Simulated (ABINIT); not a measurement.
# BN (R3m): G0W0 in ABINIT against the k mesh

Aim: move the k mesh of a G0W0 run on BN (R3m) over a wide range.

Program: ABINIT 10.8.3. Level of theory: LDA and many-body steps on it, plane waves. Results are calculated unless marked as measured.

Report form: the programs' logs are mostly left out.

**1. The starting structure**

The structure is trigonal, space group R3m (No. 160). Conventional cell: a = 2.502 Å, b = 2.502 Å, c = 10.119 Å, α = 90.00°, β = 90.00°, γ = 120.00°. B has 3 N at 1.44 Å nearest. Nearest to N lie 3 B at 1.44 Å. Farther neighbours and most contacts between anions are not listed.

The cell and positions are those that the Materials Project relaxed with its own functionals (PBE, PBE+U or r2SCAN), kept fixed. This is not the form that BN usually takes at ambient conditions.

**2. Empty states on the mesh, 6×6×6 mesh, 41 bands**

This step: ABINIT 10.8.3; DFT, LDA, plane waves, norm-conserving pseudopotentials.

The sums over transitions need many empty states on a uniform mesh; this step solves for them.

File run.abi:

```
acell 3*1.0 Angstrom
rprim 
  1.251121783212 0.722335498301 3.372934403305
  -1.251121783212 0.722335498301 3.372934403305
  -0.000000000000 -1.444670996678 3.372934403289
ntypat 2
znucl 5 7
natom 2
typat 1 2
xred 
  0.999671200000 0.999671200000 0.999671200000
  0.332761800000 0.332761800000 0.332761800000
pp_dirpath "pseudos"
pseudos "B.upf, N.upf"
ecut 36
ngkpt 6 6 6
nshiftk 1
shiftk 0 0 0
kptopt 1
chksymbreak 0
irdden 1
istwfk *1
nband 41
prtvol 0
optdriver 6
gwr_task "HDIAGO"
paral_kgb 0
occopt 1
indata_prefix "in"
outdata_prefix "out"
tmpdata_prefix "tmp"
```

Started as:

```console
$ OMP_NUM_THREADS=1 mpirun -n 4 abinit run.abi > log
```

It took 18 s on 4 MPI ranks of Arm Neoverse V2, shared host; peak memory 0.62 GiB; 72 s of CPU time.

Numbers from this step:

```yaml
gap: 4.132 eV
k_of_the_valence_top: -0.3333, 0.3333, 0
k_of_the_conduction_bottom: 0.5, 0.5, 0
least_direct_gap: 4.588 eV
k_points_computed: 32
lowest_point_of_the_top_converged_band_above_the_valence_top: 68.0565 eV
```

On this mesh the gap is 4.132 eV.

The density comes from a self-consistent run that is not shown.

**3. Empty states on the mesh, 4×4×4 mesh, 16 bands**

run.abi, as its differences from that of step 2:

```diff
@@ -15,3 +15,3 @@
 ecut 36
-ngkpt 6 6 6
+ngkpt 4 4 4
 nshiftk 1
@@ -20,10 +20,10 @@
 chksymbreak 0
+iscf -2
 irdden 1
 istwfk *1
-nband 41
+nband 16
+nbdbuf 4
+tolwfr 1e-09
+nstep 60
 prtvol 0
-optdriver 6
-gwr_task "HDIAGO"
-paral_kgb 0
-occopt 1
 indata_prefix "in"
```

Wall time 2.8 s (4 MPI ranks); peak memory 0.07 GiB.

This step gave:

| Item | Value |
| --- | --- |
| gap | 4.679 eV |
| k of the valence top | -0.25, 0.25, 0 |
| k of the conduction bottom | 0.5, 0.5, 0 |
| least direct gap | 5.326 eV |
| k points computed | 13 |
| lowest point of the top converged band, above the valence top | 24.56 eV |

On this mesh the gap is 4.679 eV.

**4. Empty states on the mesh, 8×8×8 mesh, 16 bands**

run.abi, as its differences from that of step 3:

```diff
@@ -15,3 +15,3 @@
 ecut 36
-ngkpt 4 4 4
+ngkpt 8 8 8
 nshiftk 1
```

Wall time 6.8 s (4 MPI ranks); peak memory 0.26 GiB; 27 s of CPU time.

This step gave:

```yaml
gap: 4.138 eV
k_of_the_valence_top: -0.125, 0.5, 0.125
k_of_the_conduction_bottom: 0.5, 0.5, 0
least_direct_gap: 4.836 eV
k_points_computed: 65
lowest_point_of_the_top_converged_band_above_the_valence_top: 23.52 eV
```

On this mesh the gap is 4.138 eV.

**5. Screening, 4×4×4 mesh, 12 bands, screening to 106.1 eV**

The RPA dielectric matrix is built and inverted for each q.

This step: RPA screening on LDA, plane waves, norm-conserving pseudopotentials.

run.abi, as its differences from that of step 4:

```diff
@@ -15,3 +15,3 @@
 ecut 36
-ngkpt 8 8 8
+ngkpt 4 4 4
 nshiftk 1
@@ -20,10 +20,11 @@
 chksymbreak 0
-iscf -2
-irdden 1
 istwfk *1
-nband 16
-nbdbuf 4
-tolwfr 1e-09
-nstep 60
-prtvol 0
+occopt 1
+irdwfk 1
+optdriver 3
+nband 12
+ecuteps 3.9
+inclvkb 2
+awtr 1
+symchi 1
 indata_prefix "in"
```

The job ended after 2.1 s (4 MPI ranks; peak memory 0.09 GiB).

Numbers from this step:

- ε∞ with local fields, on this mesh, along the program's q direction: 3.855
- the same without local fields: 4.137
- plasma frequency: 24.56 eV
- plane waves in the screening matrix: 41

Local fields lower ε∞ by 7 %. On a Γ-centred mesh this coarse the value itself is usually too large, while a short band sum pulls it down.

**6. 4×4×4**

This step: G0W0 on LDA, plane waves, norm-conserving pseudopotentials.

run.abi, as its differences from that of step 5:

```diff
@@ -23,8 +23,19 @@
 irdwfk 1
-optdriver 3
+optdriver 4
 nband 12
+gwcalctyp 0
+ecutsigx 36
+symsigma 1
+nkptgw 3
+kptgw 
+  -0.2500000000 0.2500000000 0.0000000000
+  0.5000000000 0.5000000000 0.0000000000
+  0.0000000000 0.0000000000 0.0000000000
+bdgw 
+  3 6
+  3 6
+  3 7
 ecuteps 3.9
-inclvkb 2
-awtr 1
-symchi 1
+irdscr 1
+ppmodel 1
 indata_prefix "in"
```

Wall time 2.1 s (4 MPI ranks); peak memory 0.12 GiB; 8.2 s of CPU time.

This step gave:

```yaml
g0w0_gap_on_the_points_computed: 6.519 eV
starting_gap_on_the_mesh: 4.679 eV
k_of_the_valence_top: -0.25, 0.25, 0
k_of_the_conduction_bottom: 0.5, 0.5, 0
z_at_the_valence_top: 0.807
z_at_the_conduction_bottom: 0.841
least_direct_g0w0_gap_on_the_computed_points: 7.345 eV
```

**7. Screening, 6×6×6 mesh, 12 bands, screening to 106.1 eV**

This step: RPA screening on LDA, plane waves, norm-conserving pseudopotentials.

run.abi, as its differences from that of step 6:

```diff
@@ -15,3 +15,3 @@
 ecut 36
-ngkpt 4 4 4
+ngkpt 6 6 6
 nshiftk 1
@@ -23,19 +23,8 @@
 irdwfk 1
-optdriver 4
+optdriver 3
 nband 12
-gwcalctyp 0
-ecutsigx 36
-symsigma 1
-nkptgw 3
-kptgw 
-  -0.2500000000 0.2500000000 0.0000000000
-  0.5000000000 0.5000000000 0.0000000000
-  0.0000000000 0.0000000000 0.0000000000
-bdgw 
-  3 6
-  3 6
-  3 7
 ecuteps 3.9
-irdscr 1
-ppmodel 1
+inclvkb 2
+awtr 1
+symchi 1
 indata_prefix "in"
```

Elapsed: 6.4 s, on 4 MPI ranks; peak memory 0.49 GiB; 26 s of CPU time.

This step gave:

```
ε∞ with local fields, on this mesh, along the program's q direction : 3.872
the same without local fields                                       : 4.162
plasma frequency                                                    : 24.56 eV
plane waves in the screening matrix                                 : 41
```

**8. 6×6×6**

The self-energy is evaluated for the states that the input lists, and the levels follow from it, in one-shot runs by the linearised quasiparticle equation.

This step: G0W0 on LDA, plane waves, norm-conserving pseudopotentials.

run.abi, as its differences from that of step 7:

```diff
@@ -23,8 +23,19 @@
 irdwfk 1
-optdriver 3
+optdriver 4
 nband 12
+gwcalctyp 0
+ecutsigx 36
+symsigma 1
+nkptgw 3
+kptgw 
+  -0.3333333333 0.3333333333 0.0000000000
+  0.5000000000 0.5000000000 0.0000000000
+  0.0000000000 0.0000000000 0.0000000000
+bdgw 
+  3 6
+  3 6
+  3 7
 ecuteps 3.9
-inclvkb 2
-awtr 1
-symchi 1
+irdscr 1
+ppmodel 1
 indata_prefix "in"
```

Elapsed: 3.2 s, on 4 MPI ranks; peak memory 0.42 GiB; 13 s of CPU time.

This step gave:

- G0W0 gap on the points computed: 5.865 eV
- starting gap on the mesh: 4.132 eV
- k of the valence top: -0.3333, 0.3333, 0
- k of the conduction bottom: 0.5, 0.5, 0
- Z at the valence top: 0.807
- Z at the conduction bottom: 0.839
- least direct G0W0 gap on the computed points: 6.433 eV

The gap on the mesh goes from 4.13 eV to 5.87 eV, a correction of +1.73 eV.

**9. Screening, 8×8×8 mesh, 12 bands, screening to 106.1 eV**

This step: RPA screening on LDA, plane waves, norm-conserving pseudopotentials.

run.abi, as its differences from that of step 8:

```diff
@@ -15,3 +15,3 @@
 ecut 36
-ngkpt 6 6 6
+ngkpt 8 8 8
 nshiftk 1
@@ -23,19 +23,8 @@
 irdwfk 1
-optdriver 4
+optdriver 3
 nband 12
-gwcalctyp 0
-ecutsigx 36
-symsigma 1
-nkptgw 3
-kptgw 
-  -0.3333333333 0.3333333333 0.0000000000
-  0.5000000000 0.5000000000 0.0000000000
-  0.0000000000 0.0000000000 0.0000000000
-bdgw 
-  3 6
-  3 6
-  3 7
 ecuteps 3.9
-irdscr 1
-ppmodel 1
+inclvkb 2
+awtr 1
+symchi 1
 indata_prefix "in"
```

Wall time 27 s (4 MPI ranks); peak memory 0.77 GiB.

Numbers from this step:

```yaml
eps_infinity_with_local_fields_on_this_mesh_along_the_program_s_q_direction: 3.885
the_same_without_local_fields: 4.175
plasma_frequency: 24.56 eV
plane_waves_in_the_screening_matrix: 41
```

**10. 8×8×8**

This step: G0W0 on LDA, plane waves, norm-conserving pseudopotentials.

run.abi, as its differences from that of step 9:

```diff
@@ -23,8 +23,21 @@
 irdwfk 1
-optdriver 3
+optdriver 4
 nband 12
+gwcalctyp 0
+ecutsigx 36
+symsigma 1
+nkptgw 4
+kptgw 
+  -0.1250000000 0.5000000000 0.1250000000
+  0.5000000000 0.5000000000 0.0000000000
+  -0.3750000000 0.3750000000 0.0000000000
+  0.0000000000 0.0000000000 0.0000000000
+bdgw 
+  3 6
+  3 6
+  3 6
+  3 7
 ecuteps 3.9
-inclvkb 2
-awtr 1
-symchi 1
+irdscr 1
+ppmodel 1
 indata_prefix "in"
```

Run time: 6.5 s. Hardware: 4 MPI ranks; peak memory 1.1 GiB; 26 s of CPU time.

Numbers from this step:

```yaml
g0w0_gap_on_the_mesh: 5.833 eV
starting_gap_on_the_mesh: 4.138 eV
k_of_the_valence_top: -0.125, 0.5, 0.125
k_of_the_conduction_bottom: 0.5, 0.5, 0
least_direct_g0w0_gap_on_the_computed_points: 6.691 eV
```

Against the run before, the gap moves by −0.032 eV.

**11. Side by side**

Times are wall times on 4 MPI ranks of Arm Neoverse V2, shared host, good to a factor of about two. A run's time includes the screening step that it read.

```tsv
run	mesh	bands	screening cutoff (eV)	DFT gap (eV)	gap on the mesh (eV)	direct (eV)	ε∞ used	time
4×4×4	4×4×4	12	106.1	4.679	6.519	7.345	3.86	4.2 s
6×6×6	6×6×6	12	106.1	4.132	5.865	6.433	3.87	9.6 s
8×8×8	8×8×8	12	106.1	4.138	5.833	6.691	3.88	33 s
```

**12. What came out**

```json
{
  "4×4×4": "6.519 eV",
  "6×6×6": "5.865 eV",
  "8×8×8": "5.833 eV",
  "known limits": "not at the basis limit; coarse k mesh"
}
```

In words: The setting moved: k mesh. From 4×4×4 to 8×8×8 the gap moves by −0.69 eV, for 8.0 times the time. The last step still moves it by −0.032 eV. Bands and screening cutoff are coupled, so a series along one setting does not show full convergence. Bands and cutoff are finite, so the gap is not at the basis limit. The miss can reach some tenths of an eV and take either sign; the mesh is an error of its own. The 4×4×4 mesh is coarse for this cell, which bears on the long-range parts of exchange and screening.

[Paths, hosts, dates, memory and timing lines, banners, echoed tables and standing remarks are left out of the program output.]

[Logs are printed without paths, hosts, clocks, repeated set-up lines and the standing remarks that a program may print on its own settings, such as how far it seeks lower states.]

[Runs of the session that timed out or met a known fault of the program may be left out.]

[Hosts, paths, dates, database ids (printed as entryN), source tags and the programs' standing remarks are cut or masked in the printed files.]

[G0W0 gaps are taken among the corrected bands and points alone; a level outside them can change the order at an edge.]

[Where the unnamed code stands beside ABINIT at settings called matched, ABINIT's density can come from a denser mesh and the files from another edition; pairs whose starting gaps differed by over 0.03 eV were left out, so agreement reads better than it is.]
